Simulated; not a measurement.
# Levels of theory for the phonons of Co3O4 (Fd-3m), part 3 of 4

Aim: how much do the phonons of Co3O4 (Fd-3m) hang on the functional and the potentials, and what does each cost?

DFT PBEsol+U, scalar-relativistic, plane waves, PAW; PAW set soft_1 (the session's first sound run).

So far. Step 7 (The orders compared): The start carried on is the ferromagnetic one. Step 9 (Tight relaxation): The largest force component left is 0.0050 meV/Å and the pressure is 0.000 GPa, within the tolerances set. The cell now holds 9.30 Å³/atom.

The database entry behind the starting cell differs from later determinations by our own check (0.1 to 0.3 % short, probably kX units), so it need not match the best structure at ambient conditions.

In doubt: warnings of the run leave room for a lower electronic state (step 11), so energies may not be the lowest and differences between runs may mislead.

### 10. Phonons at this level, U eff Co: 3.32 eV, level PBEsol+U, PAW; PAW set soft 1

Phonons at the base level, against which the other rungs are read.

The input, input.yaml:

```yaml
crystal:
  lattice:
    - [0.0, 4.0232847703, 4.0232847703]
    - [4.0232847703, 0.0, 4.0232847703]
    - [4.0232847703, 4.0232847703, 0.0]
  atoms:
    - { symbol: Co, position: [0.625, 0.625, 0.625] }
    - { symbol: Co, position: [0.125, 0.625, 0.625] }
    - { symbol: Co, position: [0.625, 0.625, 0.125] }
    - { symbol: Co, position: [0.625, 0.125, 0.625] }
    - { symbol: Co, position: [0.0, 0.0, 0.0], spin: 2.6 }
    - { symbol: Co, position: [0.25, 0.25, 0.25], spin: 2.6 }
    - { symbol: O, position: [0.3889865967, 0.3889865967, 0.3889865967] }
    - { symbol: O, position: [0.41695979, 0.8610134033, 0.8610134033] }
    - { symbol: O, position: [0.3889865967, 0.3889865967, 0.83304021] }
    - { symbol: O, position: [0.8610134033, 0.41695979, 0.8610134033] }
    - { symbol: O, position: [0.83304021, 0.3889865967, 0.3889865967] }
    - { symbol: O, position: [0.8610134033, 0.8610134033, 0.8610134033] }
    - { symbol: O, position: [0.3889865967, 0.83304021, 0.3889865967] }
    - { symbol: O, position: [0.8610134033, 0.8610134033, 0.41695979] }
kpoints:
  mp_grid: { grid: [8, 8, 8] }
hamiltonian:
  xc: pbesol
  hubbard:
    sites: [{ species: Co, l: d, u_eff: 3.32 }]
    projectors: ortho-atomic
  pseudopotentials: { kind: paw, paw: { folder: soft_1 }, xc_functional: pbe }
scf:
  occupations: { method: gaussian, width: 0.02 }
  convergence: { dr2_threshold: 1.0e-10 }
output:
  eigenvalues: true
  populations: true
magnetization:
  spin_polarized: true
phonons:
  method: dfpt
  dielectric: true
  rigid_motions: translations
```

Started as:

```
$ dft run input.yaml --threads 16 --pin off --max-ram 61440MiB --backend cuda --events-out ev --progress --plain --runs-dir out --max-vram 78GiB
```

Numbers of over 12 decimals in the logs are rounded to 6 here.

The log of the run:

```text
[...]
Crystal: 14 atoms, lattice volume = 130.248 Å³
Basis set: ecut = 420 eV, 2637 PW (Γ), exchange–correlation on 80×80×80 points (8 copies of the dense FFT grid, shifted against one another)
Bands: 94, of which v1, the nominal top of the filled ones, is band 75 counted from 1 (74 counted from 0)
Symmetry: 48 space group operations
[...]
k-points: 29 of 512
[...]
Starting moments: Σ|m| = 5.2 μB on 2 of 14 sites
[...]
SCF 1 converged in 21 iterations: F = -35030.026495 eV  dr2 = 5.17e-11
[...]
Symmetry: 8 space group operations
k-points: 78 of 512
[...]
Starting moments: Σ|m| = 5.2 μB on 2 of 14 sites; this step starts from the density that it was given
[...]
Stability of the state it starts from, as read at its close in the collinear treatment: not read negative (Ritz values of 1 − χ₀K, real part plus size of imaginary part, from 0.23 to 0.35, by its mixing steps under the symmetry group of the SCF that read it); its run was given moments
[...]
iter 1 solved again at ethr=1.01e-7 eV; its pass at ethr=3.10e-3 eV (dr2=1.51e-4 eV) is discarded
SCF iter   1: F=—  HF=-35030.025661 eV  |F-HF|=—  |Δ(HF+E_count)|=         —  Δρ=1.30e-6 (↑8.07e-7 ↓1.30e-6)  dr2=4.02e-9  dr2_m=1.38e-10  M=6.000 μB ∫|m|=6.042 μB  β_m=0.30  ethr=1.01e-7  ⟨swp⟩=3.4  Hψ=173854  notcnv=0
eigensolver tolerance schedule: the retry pair's looser diagonalisation over-reported the residual by 37595.59 of it (diagonalisation noise at an unbounded share of the residual, at the tolerance the schedule requests for it); recorded, not acted on — ethr = c·dr2/N_el stays at c = 1.0e-1
[...]
SCF iter   2: F=—  HF=-35030.026495 eV  |F-HF|=—  |Δ(HF+E_count)|=   8.35e-4  Δρ=8.27e-7 (↑7.74e-7 ↓8.27e-7)  dr2=2.38e-9  dr2_m=9.55e-12  M=6.000 μB ∫|m|=6.042 μB  β_m=0.24  ethr=2.68e-12  ⟨swp⟩=3.9  Hψ=74939  notcnv=0
[...]
SCF iter   5: F=-35030.026495 eV  HF=-35030.026495 eV  |F-HF|=0.00e0  |Δ(HF+E_count)|=  1.46e-11  Δρ=4.84e-8 (↑4.84e-8 ↓4.59e-8)  dr2=6.88e-12  dr2_m=2.01e-13  M=6.000 μB ∫|m|=6.042 μB  ethr=1.00e-12  ⟨swp⟩=5.4  Hψ=115764  notcnv=0
SCF 2 converged in 5 iterations: F = -35030.026495 eV  dr2 = 6.88e-12
[...]
SCF 1 converged in 11 iterations: F = -35029.074500 eV  dr2 = 8.21e-11
[...]
SCF converged after 5 iterations
[...]
site 7:
        -1.76354   -0.03518   -0.03518
        -0.03518   -1.76354    0.03518
        -0.03518    0.03518   -1.76354
    site 8:
        -1.76354    0.03518   -0.03518
         0.03518   -1.76354   -0.03518
        -0.03518   -0.03518   -1.76354
    site 9:
        -1.76354   -0.03518    0.03518
        -0.03518   -1.76354   -0.03518
         0.03518   -0.03518   -1.76354
    site 10:
        -1.76354   -0.03518   -0.03518
        -0.03518   -1.76354    0.03518
        -0.03518    0.03518   -1.76354
    site 11:
        -1.76354    0.03518    0.03518
         0.03518   -1.76354    0.03518
         0.03518    0.03518   -1.76354
    site 12:
        -1.76354   -0.03518    0.03518
        -0.03518   -1.76354   -0.03518
         0.03518   -0.03518   -1.76354
    site 13:
        -1.76354    0.03518   -0.03518
         0.03518   -1.76354   -0.03518
        -0.03518   -0.03518   -1.76354
  Z* charge neutrality: 7.708e-3 e pre-enforcement
  solved inside a basis spanned on kpoints, on 8×8×8 k-points, taken by the longest dipole's decay: ε∞ is read to err by 2.2e-2, Z* by 8.8e-2 e (field_mesh: kpoints solves on kpoints); Z* is corrected for what the basis lacks
  optical modes at Γ without the LO–TO term, one row a degenerate level:
      ω (cm⁻¹)  modes    IR ((D/Å)²/amu)
        198.07      3             0.0000
        220.60      3             6.6307
        239.48      3             0.0000
        367.65      2             0.0000
        393.34      3             4.5215
        468.43      3             0.0000
        476.97      1             0.0000
        499.39      2             0.0000
        527.13      2             0.0000
        532.90      3             0.0000
        536.62      3             0.0000
        578.86      3           102.0493
        623.28      3             0.0000
        663.98      3            36.8499
        678.65      1             0.0000
        696.05      1             0.0000
  optical modes at Γ + LO–TO along q̂ = [1.0000, 0.0000, 0.0000]:
      ω (cm⁻¹)  modes    IR ((D/Å)²/amu)
        198.07      3             0.0000
        220.60      2             4.4204
        228.04      1             1.2343
[...]
optical modes at Γ + LO–TO along q̂ = [0.0000, 1.0000, 0.0000]:
      ω (cm⁻¹)  modes    IR ((D/Å)²/amu)
[...]
optical modes at Γ + LO–TO along q̂ = [0.0000, 0.0000, 1.0000]:
      ω (cm⁻¹)  modes    IR ((D/Å)²/amu)
[...]
476.97      1             0.0000
        499.39      2             0.0000
        527.13      2             0.0000
        532.90      3             0.0000
        536.62      3             0.0000
        578.86      2            68.0328
        619.55      1            13.5325
        623.28      3             0.0000
        663.98      2            24.5666
        678.65      1             0.0000
        696.05      1             0.0000
        698.29      1            34.5178
--- Löwdin populations: 14 sites ---
  site symbol       q [e]    m [muB]
     0     Co     15.8466     0.0611
     1     Co     15.8466     0.0611
     2     Co     15.8466     0.0611
     3     Co     15.8466     0.0611
     4     Co     15.7517     2.6052
     5     Co     15.7517     2.6052
     6      O      6.8063     0.0590
     7      O      6.8063     0.0590
     8      O      6.8063     0.0590
     9      O      6.8063     0.0590
    10      O      6.8063     0.0590
    11      O      6.8063     0.0590
    12      O      6.8063     0.0590
    13      O      6.8063     0.0590
  spilling = 0.004400 (of n_electrons = 150.000000)
```

The job ended after 2.8 min (1 × NVIDIA GB200 with 16 threads of Arm Neoverse V2, shared host; peak memory 11 GiB; 31 min of CPU time).

The column dr2 measures how far the density is from self-consistency, as an energy; F and HF (Harris–Foulkes) agree once it is small.

Numbers from this step:

```
sum-rule residual before enforcement                    : 2.49e-5 eV/Å²
miss of the charge sum rule                             : 0.007708 e
estimated error of the dielectric tensor                : 0.02190
estimated error of the Born charges                     : 0.08784 e
point group                                             : m-3m
highest optical mode at the zone centre (no LO-TO term) : 696.0 cm⁻¹
lowest optical zone-centre mode                         : 198.1 cm⁻¹
mean high-frequency dielectric constant                 : 8.111
largest Born charge (third of the trace)                : 2.377 e
mean static dielectric constant                         : 11.13
top of the zone-centre spectrum with the field          : 698.3 cm⁻¹
```

Without the LO-TO term. Patterns of degenerate modes are one choice out of their space. Modes at Γ, with each element's share of the kinetic energy; the lowest 24 and highest 6 of 42:

```tsv
mode	frequency (cm⁻¹)	symmetry	Co %	O %
1	0.0	acoustic	73	27
2	0.0	acoustic	73	27
3	0.0	acoustic	73	27
4	198.1	T2g	92	8
5	198.1	T2g	92	8
6	198.1	T2g	92	8
7	220.6	T1u	88	12
8	220.6	T1u	88	12
9	220.6	T1u	88	12
10	239.5	T2u	76	24
11	239.5	T2u	76	24
12	239.5	T2u	76	24
13	367.6	Eu	95	5
14	367.6	Eu	95	5
15	393.3	T1u	92	8
16	393.3	T1u	92	8
17	393.3	T1u	92	8
18	468.4	T1g	0	100
19	468.4	T1g	0	100
20	468.4	T1g	0	100
21	477.0	A2u	100	0
22	499.4	Eg	0	100
23	499.4	Eg	0	100
24	527.1	Eu	5	95
37	623.3	T2g	4	96
38	664.0	T1u	15	85
39	664.0	T1u	15	85
40	664.0	T1u	15	85
41	678.6	A2u	0	100
42	696.0	A1g	0	100
```

Displacements in mode 5 (198.1 cm⁻¹), the largest set to 1:
```
Co1  0.00  0.00  0.00
Co2  0.00  0.00  0.00
Co3  0.00  0.00  0.00
Co4  0.00  0.00  0.00
Co5 -0.35  0.01  1.00
Co6  0.35 -0.01 -1.00
O7  -0.05 -0.08 -0.17
O8  -0.20  0.17  0.26
O9   0.20  0.16 -0.25
O10  0.05 -0.08  0.17
O11  0.20 -0.17 -0.26
O12  0.05  0.08  0.17
O13 -0.05  0.08 -0.17
O14 -0.20 -0.16  0.25
```

Displacements in mode 42 (696.0 cm⁻¹), the largest set to 1:
```
Co1  0.00  0.00  0.00
Co2  0.00  0.00  0.00
Co3  0.00  0.00  0.00
Co4  0.00  0.00  0.00
Co5  0.00  0.00  0.00
Co6  0.00  0.00  0.00
O7   1.00  1.00  1.00
O8  -1.00  1.00  1.00
O9  -1.00 -1.00  1.00
O10  1.00 -1.00  1.00
O11  1.00 -1.00 -1.00
O12 -1.00 -1.00 -1.00
O13 -1.00  1.00 -1.00
O14  1.00  1.00 -1.00
```

Optical modes at the zone centre, without and with the macroscopic field of the longitudinal modes; each column is sorted by frequency, so a row need not hold one and the same mode. Modes with and without the field, by row:

```tsv
rank among optical modes	no field (cm⁻¹)	q along (1, 0, 0) (cm⁻¹)
1	198.1	198.1
2	198.1	198.1
3	198.1	198.1
4	220.6	220.6
5	220.6	220.6
6	220.6	228
7	239.5	239.5
8	239.5	239.5
9	239.5	239.5
10	367.6	367.6
11	367.6	367.6
12	393.3	393.3
13	393.3	393.3
14	393.3	396
15	468.4	468.4
16	468.4	468.4
17	468.4	468.4
18	477	477
19	499.4	499.4
20	499.4	499.4
21	527.1	527.1
22	527.1	527.1
23	532.9	532.9
24	532.9	532.9
25	532.9	532.9
26	536.6	536.6
27	536.6	536.6
28	536.6	536.6
29	578.9	578.9
30	578.9	578.9
31	578.9	619.5
32	623.3	623.3
33	623.3	623.3
34	623.3	623.3
35	664	664
36	664	664
37	664	678.6
38	678.6	696
39	696	698.3
```

High-frequency dielectric tensor:

```
8.11 0.00 0.00
0.00 8.11 0.00
0.00 0.00 8.11
```

Born charge (rows field, columns displacement) (e), principal values of the symmetric part by kind of site:

```tsv
atom	atoms with these values	low	middle	high	mean
Co1	4	1.74	1.74	3.54	2.34
Co5	2	2.38	2.38	2.38	2.38
O7	8	-1.80	-1.80	-1.69	-1.76
```

In full for Co1:

```
2.34 0.60 0.60
0.60 2.34 0.60
0.60 0.60 2.34
```

Transverse modes. Infrared lines, with heights relative to the strongest:

```tsv
position (cm⁻¹)	label	relative intensity
198	T2g	0.0
221	T1u	6.5
240	T2u	0.0
368	Eu	0.0
393	T1u	4.4
468	T1g	0.0
477	A2u	0.0
499	Eg	0.0
527	Eu	0.0
533	T2g	0.0
537	T2u	0.0
579	T1u	100
623	T2g	0.0
664	T1u	36
679	A2u	0.0
696	A1g	0.0
```

Acoustic zeros apart, the lowest mode solved is real, 198 cm⁻¹.

### 11. Relaxation at the next level, level PBEsol, PAW; PAW set soft 1

The Hubbard U is taken away, to see what it did. The cell is relaxed at this level first, starting from the base cell; the level goes from PBEsol+U, PAW; PAW set soft_1 to PBEsol, PAW; PAW set soft_1.

This step: DFT PBEsol, scalar-relativistic, plane waves, PAW; PAW set soft_1.

input.yaml: that of step 10 with these lines changed.

```diff
@@ -24,5 +24,2 @@
   xc: pbesol
-  hubbard:
-    sites: [{ species: Co, l: d, u_eff: 3.32 }]
-    projectors: ortho-atomic
   pseudopotentials: { kind: paw, paw: { folder: soft_1 }, xc_functional: pbe }
@@ -30,4 +27,5 @@
   occupations: { method: gaussian, width: 0.02 }
-  convergence: { dr2_threshold: 1.0e-10 }
 output:
+  forces: true
+  stress: true
   eigenvalues: true
@@ -36,5 +34,6 @@
   spin_polarized: true
-phonons:
-  method: dfpt
-  dielectric: true
-  rigid_motions: translations
+relax:
+  adjacent_minimum: "off"
+  f_tol: 0.001
+  max_steps: 60
+  cell: { stress_tol: 0.01 }
```

The log of the run:

```text
[...]
Crystal: 14 atoms, lattice volume = 130.248 Å³
Basis set: ecut = 420 eV, 2637 PW (Γ), exchange–correlation on 80×80×80 points (8 copies of the dense FFT grid, shifted against one another)
Bands: 94, of which v1, the nominal top of the filled ones, is band 75 counted from 1 (74 counted from 0)
Symmetry: 48 space group operations
[...]
k-points: 29 of 512
[...]
Starting moments: Σ|m| = 5.2 μB on 2 of 14 sites
[...]
--- Löwdin populations: 14 sites ---
  site symbol       q [e]    m [muB]
     0     Co     15.8934     0.1097
     1     Co     15.8934     0.1097
     2     Co     15.8934     0.1097
     3     Co     15.8934     0.1097
     4     Co     15.8449     2.2961
     5     Co     15.8449     2.2961
     6      O      6.7584     0.1119
     7      O      6.7584     0.1119
     8      O      6.7584     0.1119
     9      O      6.7584     0.1119
    10      O      6.7584     0.1119
    11      O      6.7584     0.1119
    12      O      6.7584     0.1119
    13      O      6.7584     0.1119
  spilling = 0.004460 (of n_electrons = 150.000000)
[key lines of the parts left out:]
SCF converged after 12 iterations
```

Wall time 16 s (1 × NVIDIA GB200 with 16 threads); peak memory 1.1 GiB; 58 s of CPU time.

Relaxation path:

```tsv
step	energy less that of the first step (eV)	largest force component (eV/Å)	pressure (GPa)	volume (Å³)
1	0.0000	0.2119	-4.33	130.25
2	-0.0542	0.1400	-2.20	128.83
3	-0.0833	0.0017	0.21	127.22
4	-0.0829	0.0004	0.00	127.34
5	-0.0734	0.0005	-0.14	127.34
6	-0.0737	0.0000	0.00	127.27
7	-0.0733	0.0000	0.00	127.27
```

The log counts 2 steps on a newly chosen plane-wave basis, not all of them marked here; energy and pressure can jump at such steps.

The run keeps the 48 symmetry operations that it works with, so distortions that break them were not tested.

```tsv
conventional cell, symmetrised	before	after	change
a (Å)	8.047	7.985	-0.8 %
b (Å)	8.047	7.985	-0.8 %
c (Å)	8.047	7.985	-0.8 %
volume (Å³/atom)	9.30	9.09	-2.3 %
```

The atoms that moved most (Å, as changes of fractional coordinates times the final cell):

```tsv
atom	dx	dy	dz	length
O8	0.012	-0.012	-0.012	0.021
O10	-0.012	0.012	-0.012	0.021
O14	-0.012	-0.012	0.012	0.021
O7	-0.012	-0.012	-0.012	0.021
O9	0.012	0.012	-0.012	0.021
O11	-0.012	0.012	0.012	0.021
O13	0.012	-0.012	0.012	0.021
O12	0.012	0.012	0.012	0.021
```

Numbers from this step:

```
absolute magnetization : 6.044 μB
pressure               : -0.003030 GPa
volume per atom        : 9.091 Å³
gap on the k-mesh      : 0.1298 eV
gap by spin            : 0.8930, 0.1298 eV
direct gap on mesh     : 0.2480 eV
```

The volume is 9.09 Å³/atom, -2.3 % against the base level.

### 12. Phonons at this level, level PBEsol, PAW; PAW set soft 1

Phonons at this level's own cell.

The input, input.yaml:

```yaml
crystal:
  lattice:
    - [0.0, 3.9923707436, 3.9923707436]
    - [3.9923707436, 0.0, 3.9923707436]
    - [3.9923707436, 3.9923707436, 0.0]
  atoms:
    - { symbol: Co, position: [0.625, 0.625, 0.625], spin: 0.13 }
    - { symbol: Co, position: [0.125, 0.625, 0.625], spin: 0.13 }
    - { symbol: Co, position: [0.625, 0.625, 0.125], spin: 0.13 }
    - { symbol: Co, position: [0.625, 0.125, 0.625], spin: 0.13 }
    - { symbol: Co, position: [0.0, 0.0, 0.0], spin: 2.31 }
    - { symbol: Co, position: [0.25, 0.25, 0.25], spin: 2.31 }
    - { symbol: O, position: [0.3874656898, 0.3874656898, 0.3874656898] }
    - { symbol: O, position: [0.4123970693, 0.8625343102, 0.8625343102] }
    - { symbol: O, position: [0.3874656898, 0.3874656898, 0.8376029307] }
    - { symbol: O, position: [0.8625343102, 0.4123970693, 0.8625343102] }
    - { symbol: O, position: [0.8376029307, 0.3874656898, 0.3874656898] }
    - { symbol: O, position: [0.8625343102, 0.8625343102, 0.8625343102] }
    - { symbol: O, position: [0.3874656898, 0.8376029307, 0.3874656898] }
    - { symbol: O, position: [0.8625343102, 0.8625343102, 0.4123970693] }
kpoints:
  mp_grid: { grid: [8, 8, 8] }
hamiltonian:
  xc: pbesol
  pseudopotentials: { kind: paw, paw: { folder: soft_1 }, xc_functional: pbe }
scf:
  occupations: { method: gaussian, width: 0.02 }
output:
  eigenvalues: true
  populations: true
magnetization:
  spin_polarized: true
phonons:
  method: dfpt
```

The log of the run:

```text
[...]
Crystal: 14 atoms, lattice volume = 127.269 Å³
Basis set: ecut = 420 eV, 2445 PW (Γ), exchange–correlation on 80×80×80 points (8 copies of the dense FFT grid, shifted against one another)
Bands: 94, of which v1, the nominal top of the filled ones, is band 75 counted from 1 (74 counted from 0)
Symmetry: 48 space group operations
[...]
k-points: 29 of 512
[...]
Starting moments: Σ|m| = 5.14 μB on 6 of 14 sites
[...]
--- Löwdin populations: 14 sites ---
  site symbol       q [e]    m [muB]
     0     Co     15.8934     0.1097
     1     Co     15.8934     0.1097
     2     Co     15.8934     0.1097
     3     Co     15.8934     0.1097
     4     Co     15.8449     2.2961
     5     Co     15.8449     2.2961
     6      O      6.7584     0.1119
     7      O      6.7584     0.1119
     8      O      6.7584     0.1119
     9      O      6.7584     0.1119
    10      O      6.7584     0.1119
    11      O      6.7584     0.1119
    12      O      6.7584     0.1119
    13      O      6.7584     0.1119
  spilling = 0.004460 (of n_electrons = 150.000000)
[key lines of the parts left out:]
SCF converged after 9 iterations
```

The job ended after 16 s (1 × NVIDIA GB200 with 16 threads; peak memory 4.5 GiB; 91 s of CPU time).

The highest optical mode at the zone centre (no LO-TO term) is 639.4 cm⁻¹, -56.6 cm⁻¹ against the base run, at a volume -2.3 % from the base. Acoustic zeros apart, the lowest mode solved is real, 185 cm⁻¹.

(Continued in part 4 of 4.)

[Logs are printed without paths, hosts, clocks, repeated set-up lines and the standing remarks that a program may print on its own settings, such as how far it seeks lower states.]

[Hosts, paths, dates, database ids (printed as entryN), source tags and the programs' standing remarks are cut or masked in the printed files.]
